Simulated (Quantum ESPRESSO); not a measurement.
**BaCoSO: which magnetic order is lowest**

Aim: find out which collinear order of BaCoSO costs least.

Program: Quantum ESPRESSO 7.5. Level of theory: PBE with U = 3.5 eV on Co d (ortho-atomic projectors); plane waves with GBRV 1.5 PBE potentials, no spin-orbit coupling. Results are calculated unless marked as measured.

### 1. The structure

Symmetry: Cmcm, No. 63, orthorhombic system. Conventional cell: a = 4.035 Å, b = 12.914 Å, c = 6.180 Å, α = 90.00°, β = 90.00°, γ = 90.00°. Ba has 4 O at 2.93 Å and 5 S at 3.24 to 3.93 Å and 7 Co at 3.36 to 3.77 Å nearest. Co has 2 O at 1.97 Å and 2 S at 2.37 Å nearest. Nearest to S lie 2 Co at 2.37 Å and 5 Ba at 3.24 to 3.93 Å. Nearest to O lie 2 Co at 1.97 Å and 4 Ba at 2.93 Å. Farther neighbours and most contacts between anions are not listed.

The cell comes from Materials Project 2023-11-01, a database of computed structures, and need not be the stable phase.

### 2. Start 1: ferro ++

The signs are those of the starting moments on the seeded atoms, the atoms that are given a moment.

pw.in

```
&CONTROL
  calculation = 'scf'
  prefix = 'pwscf'
  outdir = './tmp'
  pseudo_dir = './pseudo'
  disk_io = 'nowf'
/
&SYSTEM
  ibrav = 0
  celldm(1) = 8
  nat = 8
  ntyp = 4
  ecutwfc = 40
  ecutrho = 280
  nbnd = 54
  occupations = 'smearing'
  smearing = 'fd'
  degauss = 0.00367493
  nspin = 2
  starting_magnetization(1) = 0
  starting_magnetization(2) = 0.1765
  starting_magnetization(3) = 0
  starting_magnetization(4) = 0
/
&ELECTRONS
  conv_thr = 1.6d-08
  electron_maxstep = 150
  mixing_beta = 0.3
/
ATOMIC_SPECIES
Ba    137.3270 ba_pbe_v1.uspp.F.UPF
Co     58.9332 co_pbe_v1.2.uspp.F.UPF
S      32.0600 s_pbe_v1.4.uspp.F.UPF
O      15.9990 o_pbe_v1.2.uspp.F.UPF
CELL_PARAMETERS alat
   0.4766149123648   -1.5252208681147    0.0000000000000
   0.4766149123648    1.5252208681147    0.0000000000000
   0.0000000000000    0.0000000000000    1.4597057168843
ATOMIC_POSITIONS crystal
Ba      0.6136220000    0.3863780000    0.2500000000
Ba      0.3863780000    0.6136220000    0.7500000000
Co      0.9056390000    0.0943610000    0.2500000000
Co      0.0943610000    0.9056390000    0.7500000000
S       0.3095670000    0.6904330000    0.2500000000
S       0.6904330000    0.3095670000    0.7500000000
O       0.0000000000    0.0000000000    0.5000000000
O       0.0000000000    0.0000000000    0.0000000000
K_POINTS automatic
6 6 6 0 0 0
HUBBARD {ortho-atomic}
U Co-3d 3.5000
```

Command:

```bash
$ OMP_NUM_THREADS=1 mpirun -n 4 pw.x -nk 4 -in pw.in > pw.out
```

The program printed:

```text
Program PWSCF v.7.5 starts

     Message from routine setup:
     using ibrav=0 with symmetry is DISCOURAGED, use correct ibrav instead

     K-points division:     npool     =       4
     Subspace diagonalization in iterative solution of the eigenvalue problem:

     G-vector sticks info
     --------------------
     sticks:   dense  smooth     PW     G-vecs:    dense   smooth      PW
     Sum        2077    1187    379                85979    37137    6833

     Using Slab Decomposition

     bravais-lattice index     =            0
     lattice parameter (alat)  =       8.0000  a.u.
     unit-cell volume          =    1086.5898 (a.u.)^3
     number of atoms/cell      =            8
     number of atomic types    =            4
     number of electrons       =        78.00
     number of Kohn-Sham states=           54
     kinetic-energy cutoff     =      40.0000  Ry
     charge density cutoff     =     280.0000  Ry
     scf convergence threshold =      1.6E-08
     mixing beta               =       0.3000
     number of iterations used =            8  plain     mixing
     Exchange-correlation= SLA  PW   PBE  PBE
                           (   1   4   3   4   0   0   0)
     Hubbard projectors: ortho-atomic
     Hubbard parameters of DFT+U (Dudarev formulation) in eV:
     U(Co-3d) =  3.5000

     Internal variables: lda_plus_u =T, lda_plus_u_kind = 0

     Internal variables: orbital_resolved =F, hub_pot_fix =F, apply_U = F

     celldm(1)=   8.000000  celldm(2)=   0.000000  celldm(3)=   0.000000
     celldm(4)=   0.000000  celldm(5)=   0.000000  celldm(6)=   0.000000

     crystal axes: (cart. coord. in units of alat)
               a(1) = (   0.476615  -1.525221   0.000000 )
               a(2) = (   0.476615   1.525221   0.000000 )
               a(3) = (   0.000000   0.000000   1.459706 )

     reciprocal axes: (cart. coord. in units 2 pi/alat)
               b(1) = (  1.049065 -0.327821  0.000000 )
               b(2) = (  1.049065  0.327821 -0.000000 )
               b(3) = ( -0.000000  0.000000  0.685070 )

     PseudoPot. # 1 for Ba read from file:
     ba_pbe_v1.uspp.F.UPF
     Pseudo is Ultrasoft + core correction, Zval = 10.0
     Generated by new atomic code, or converted to UPF format
     Using radial grid of  907 points,  7 beta functions with:
                l(1) =   0
                l(2) =   0
                l(3) =   1
                l(4) =   1
                l(5) =   2
                l(6) =   2
                l(7) =   3
     Q(r) pseudized with  6 coefficients,  rinner =    1.700   1.700   1.700
                                                       1.700   1.700   1.700
                                                       1.700

     PseudoPot. # 2 for Co read from file:
     co_pbe_v1.2.uspp.F.UPF
     Pseudo is Ultrasoft + core correction, Zval = 17.0
     Generated by new atomic code, or converted to UPF format
     Using radial grid of  863 points,  6 beta functions with:
                l(1) =   0
                l(2) =   0
                l(3) =   1
                l(4) =   1
                l(5) =   2
                l(6) =   2
     Q(r) pseudized with  8 coefficients,  rinner =    1.200   1.200   1.200
                                                       1.200   1.200

     PseudoPot. # 3 for S  read from file:
     s_pbe_v1.4.uspp.F.UPF
     Pseudo is Ultrasoft + core correction, Zval =  6.0
     Generated by new atomic code, or converted to UPF format
     Using radial grid of  907 points,  6 beta functions with:
                l(1) =   0
                l(2) =   0
                l(3) =   1
                l(4) =   1
                l(5) =   2
                l(6) =   2
     Q(r) pseudized with  8 coefficients,  rinner =    1.300   1.300   1.300
                                                       1.300   1.300

     PseudoPot. # 4 for O  read from file:
     o_pbe_v1.2.uspp.F.UPF
     Pseudo is Ultrasoft + core correction, Zval =  6.0
     Generated by new atomic code, or converted to UPF format
     Using radial grid of  737 points,  5 beta functions with:
                l(1) =   0
                l(2) =   0
                l(3) =   1
                l(4) =   1
                l(5) =   2
     Q(r) pseudized with  8 coefficients,  rinner =    0.900   0.900   0.900
                                                       0.900   0.900

     atomic species   valence    mass     pseudopotential
     Ba               10.00   137.32700     Ba( 1.00)
     Co               17.00    58.93320     Co( 1.00)
     S                 6.00    32.06000     S ( 1.00)
     O                 6.00    15.99900     O ( 1.00)

     Starting magnetic structure
     atomic species   magnetization
     Ba              0.000
     Co              0.176
     S               0.000
     O               0.000

      8 Sym. Ops., with inversion, found ( 4 have fractional translation)

   Cartesian axes

     site n.     atom                  positions (alat units)
         1        Ba     tau(   1) = (   0.4766149  -0.3465973   0.3649264  )
         2        Ba     tau(   2) = (   0.4766149   0.3465973   1.0947793  )
         3        Co     tau(   3) = (   0.4766149  -1.2373781   0.3649264  )
         4        Co     tau(   4) = (   0.4766149   1.2373781   1.0947793  )
         5        S      tau(   5) = (   0.4766149   0.5809048   0.3649264  )
         6        S      tau(   6) = (   0.4766149  -0.5809048   1.0947793  )
         7        O      tau(   7) = (   0.0000000   0.0000000   0.7298529  )
         8        O      tau(   8) = (   0.0000000   0.0000000   0.0000000  )

     number of k points=    52  Fermi-Dirac smearing, width (Ry)=  0.0037
                       cart. coord. in units 2pi/alat
        k(    1) = (   0.0000000   0.0000000   0.0000000), wk =   0.0046296
        k(    2) = (   0.0000000   0.0000000   0.1141783), wk =   0.0092593
        k(    3) = (   0.0000000   0.0000000   0.2283565), wk =   0.0092593
        k(    4) = (   0.0000000   0.0000000  -0.3425348), wk =   0.0046296
        k(    5) = (   0.1748442   0.0546369   0.0000000), wk =   0.0185185
        [... 47 further k-points ...]

     Dense  grid:    85979 G-vectors     FFT dimensions: (  72,  72,  64)

     Smooth grid:    37137 G-vectors     FFT dimensions: (  54,  54,  48)

     Check: negative core charge=   -0.000013
     Generating pointlists ...
     new r_m :   0.2859 (alat units)  2.2874 (a.u.) for type    1
     new r_m :   0.1917 (alat units)  1.5338 (a.u.) for type    2
     new r_m :   0.2308 (alat units)  1.8464 (a.u.) for type    3
     new r_m :   0.1917 (alat units)  1.5338 (a.u.) for type    4

     Initial potential from superposition of free atoms

     starting charge      75.9699, renormalised to      78.0000

     negative rho (up, down):  9.703E-02 9.704E-02

     STARTING HUBBARD OCCUPATIONS:

     =================== HUBBARD OCCUPATIONS ===================
     ------------------------ ATOM    3 ------------------------
     Tr[ns(  3)] (up, down, total) =   5.00000  2.00000  7.00000
     Atomic magnetic moment for atom   3 =   3.00000
     [... lines left out ...]
     ------------------------ ATOM    4 ------------------------
     Tr[ns(  4)] (up, down, total) =   5.00000  2.00000  7.00000
     Atomic magnetic moment for atom   4 =   3.00000
     [... lines left out ...]
     Number of occupied Hubbard levels =   14.0000

     Atomic wfc used for Hubbard projectors are orthogonalized

     Starting wfcs are   68 randomized atomic wfcs

     Self-consistent Calculation

     iteration #  1     ecut=    40.00 Ry     beta= 0.30
     Davidson diagonalization with overlap
     ethr =  1.00E-02,  avg # of iterations =  3.4

     =================== HUBBARD OCCUPATIONS ===================
     ------------------------ ATOM    3 ------------------------
     Tr[ns(  3)] (up, down, total) =   4.65788  0.69169  5.34957
     Atomic magnetic moment for atom   3 =   3.96619
     [... lines left out ...]
     ------------------------ ATOM    4 ------------------------
     Tr[ns(  4)] (up, down, total) =   4.65788  0.69169  5.34957
     Atomic magnetic moment for atom   4 =   3.96619
     [... lines left out ...]
     Number of occupied Hubbard levels =   10.6991

     negative rho (up, down):  9.277E-02 9.080E-02

     total energy              =    -847.04747809 Ry
     estimated scf accuracy    <      10.11018431 Ry

     total magnetization       =     7.11 Bohr mag/cell
     absolute magnetization    =     8.92 Bohr mag/cell

     iteration #  2     ecut=    40.00 Ry     beta= 0.30
     Davidson diagonalization with overlap
     ethr =  1.00E-02,  avg # of iterations =  2.5

     negative rho (up, down):  9.187E-02 9.011E-02

     total energy              =    -848.55710950 Ry
     estimated scf accuracy    <      21.72193355 Ry

     total magnetization       =     1.07 Bohr mag/cell
     absolute magnetization    =     1.10 Bohr mag/cell

     iteration #  3     ecut=    40.00 Ry     beta= 0.30
     Davidson diagonalization with overlap
     ethr =  1.00E-02,  avg # of iterations =  1.9

     negative rho (up, down):  9.072E-02 8.916E-02

     total energy              =    -850.47527238 Ry
     estimated scf accuracy    <       0.36076019 Ry

     total magnetization       =     6.00 Bohr mag/cell
     absolute magnetization    =     6.25 Bohr mag/cell

     [... further iterations left out ...]

     iteration # 17     ecut=    40.00 Ry     beta= 0.30
     Davidson diagonalization with overlap
     ethr =  1.29E-08,  avg # of iterations =  2.6

     negative rho (up, down):  8.680E-02 8.715E-02

     total energy              =    -850.71301146 Ry
     estimated scf accuracy    <       0.00000884 Ry

     total magnetization       =     6.00 Bohr mag/cell
     absolute magnetization    =     6.04 Bohr mag/cell

     iteration # 18     ecut=    40.00 Ry     beta= 0.30
     Davidson diagonalization with overlap
     ethr =  1.13E-08,  avg # of iterations =  1.9

     negative rho (up, down):  8.680E-02 8.714E-02

     total energy              =    -850.71301609 Ry
     estimated scf accuracy    <       0.00000058 Ry

     total magnetization       =     6.00 Bohr mag/cell
     absolute magnetization    =     6.04 Bohr mag/cell

     iteration # 19     ecut=    40.00 Ry     beta= 0.30
     Davidson diagonalization with overlap
     ethr =  7.41E-10,  avg # of iterations =  2.5

     negative rho (up, down):  8.680E-02 8.714E-02

     total energy              =    -850.71301662 Ry
     estimated scf accuracy    <       0.00000005 Ry

     total magnetization       =     6.00 Bohr mag/cell
     absolute magnetization    =     6.04 Bohr mag/cell

     iteration # 20     ecut=    40.00 Ry     beta= 0.30
     Davidson diagonalization with overlap
     ethr =  5.83E-11,  avg # of iterations =  3.7

     negative rho (up, down):  8.680E-02 8.714E-02

     Magnetic moment per site  (integrated on atomic sphere of radius R)
     atom   1 (R=0.286)  charge=  7.0527  magn=  0.0046
     atom   2 (R=0.286)  charge=  7.0527  magn=  0.0046
     atom   3 (R=0.192)  charge= 14.2280  magn=  2.4132
     atom   4 (R=0.192)  charge= 14.2280  magn=  2.4132
     atom   5 (R=0.231)  charge=  4.0284  magn=  0.0720
     atom   6 (R=0.231)  charge=  4.0284  magn=  0.0720
     atom   7 (R=0.192)  charge=  5.3619  magn=  0.1562
     atom   8 (R=0.192)  charge=  5.3619  magn=  0.1562

     End of self-consistent calculation

     =================== HUBBARD OCCUPATIONS ===================
     ------------------------ ATOM    3 ------------------------
     Tr[ns(  3)] (up, down, total) =   4.94038  2.35387  7.29426
     Atomic magnetic moment for atom   3 =   2.58651
     [... lines left out ...]
     ------------------------ ATOM    4 ------------------------
     Tr[ns(  4)] (up, down, total) =   4.94038  2.35387  7.29426
     Atomic magnetic moment for atom   4 =   2.58651
     [... lines left out ...]
     Number of occupied Hubbard levels =   14.5885

     Number of k-points >= 100: set verbosity='high' to print the bands.

     the Fermi energy is     9.2187 ev

!    total energy              =    -850.71301668 Ry
     estimated scf accuracy    <          8.7E-09 Ry
     smearing contrib. (-TS)   =      -0.00000001 Ry
     internal energy E=F+TS    =    -850.71301667 Ry

     The total energy is F=E-TS. E is the sum of the following terms:
     one-electron contribution =    -608.84490522 Ry
     hartree contribution      =     339.07801023 Ry
     xc contribution           =    -152.56543931 Ry
     ewald contribution        =    -428.49799722 Ry
     Hubbard energy            =       0.11731484 Ry

     total magnetization       =     6.00 Bohr mag/cell
     absolute magnetization    =     6.04 Bohr mag/cell

     convergence has been achieved in  20 iterations

=------------------------------------------------------------------------------=
   JOB DONE.
=------------------------------------------------------------------------------=
```

It took 3.2 min on 4 MPI ranks of Intel Xeon 6975P-C (Granite Rapids), shared host; peak memory 1.6 GiB; 13 min of CPU time.

Spin moment in the atom's sphere by atom:

| atom | spin moment in the atom's sphere (μB) |
| --- | --- |
| Ba1 | 0.00 |
| Ba2 | 0.00 |
| Co3 | 2.41 |
| Co4 | 2.41 |
| S5 | 0.07 |
| S6 | 0.07 |
| O7 | 0.16 |
| O8 | 0.16 |

This step gave:

* smearing term TS: 1.37e-7 eV
* magnetization: 6 μB
* absolute magnetization: 6.037 μB
* final state: ferromagnetic

[end of part 1 of 2]

[Logs and program files are shortened in this print: banners, set-up blocks, solver, clock and traceback lines can be left out without a mark of their own.]

[Logs are printed without paths, hosts, clocks, repeated set-up lines and the standing remarks that a program may print on its own settings, such as how far it seeks lower states.]

[Hosts, paths, dates, database ids (printed as entryN), source tags and the programs' standing remarks are cut or masked in the printed files.]

[Where a cell is said to come from a database of computed structures, the database is the Materials Project.]
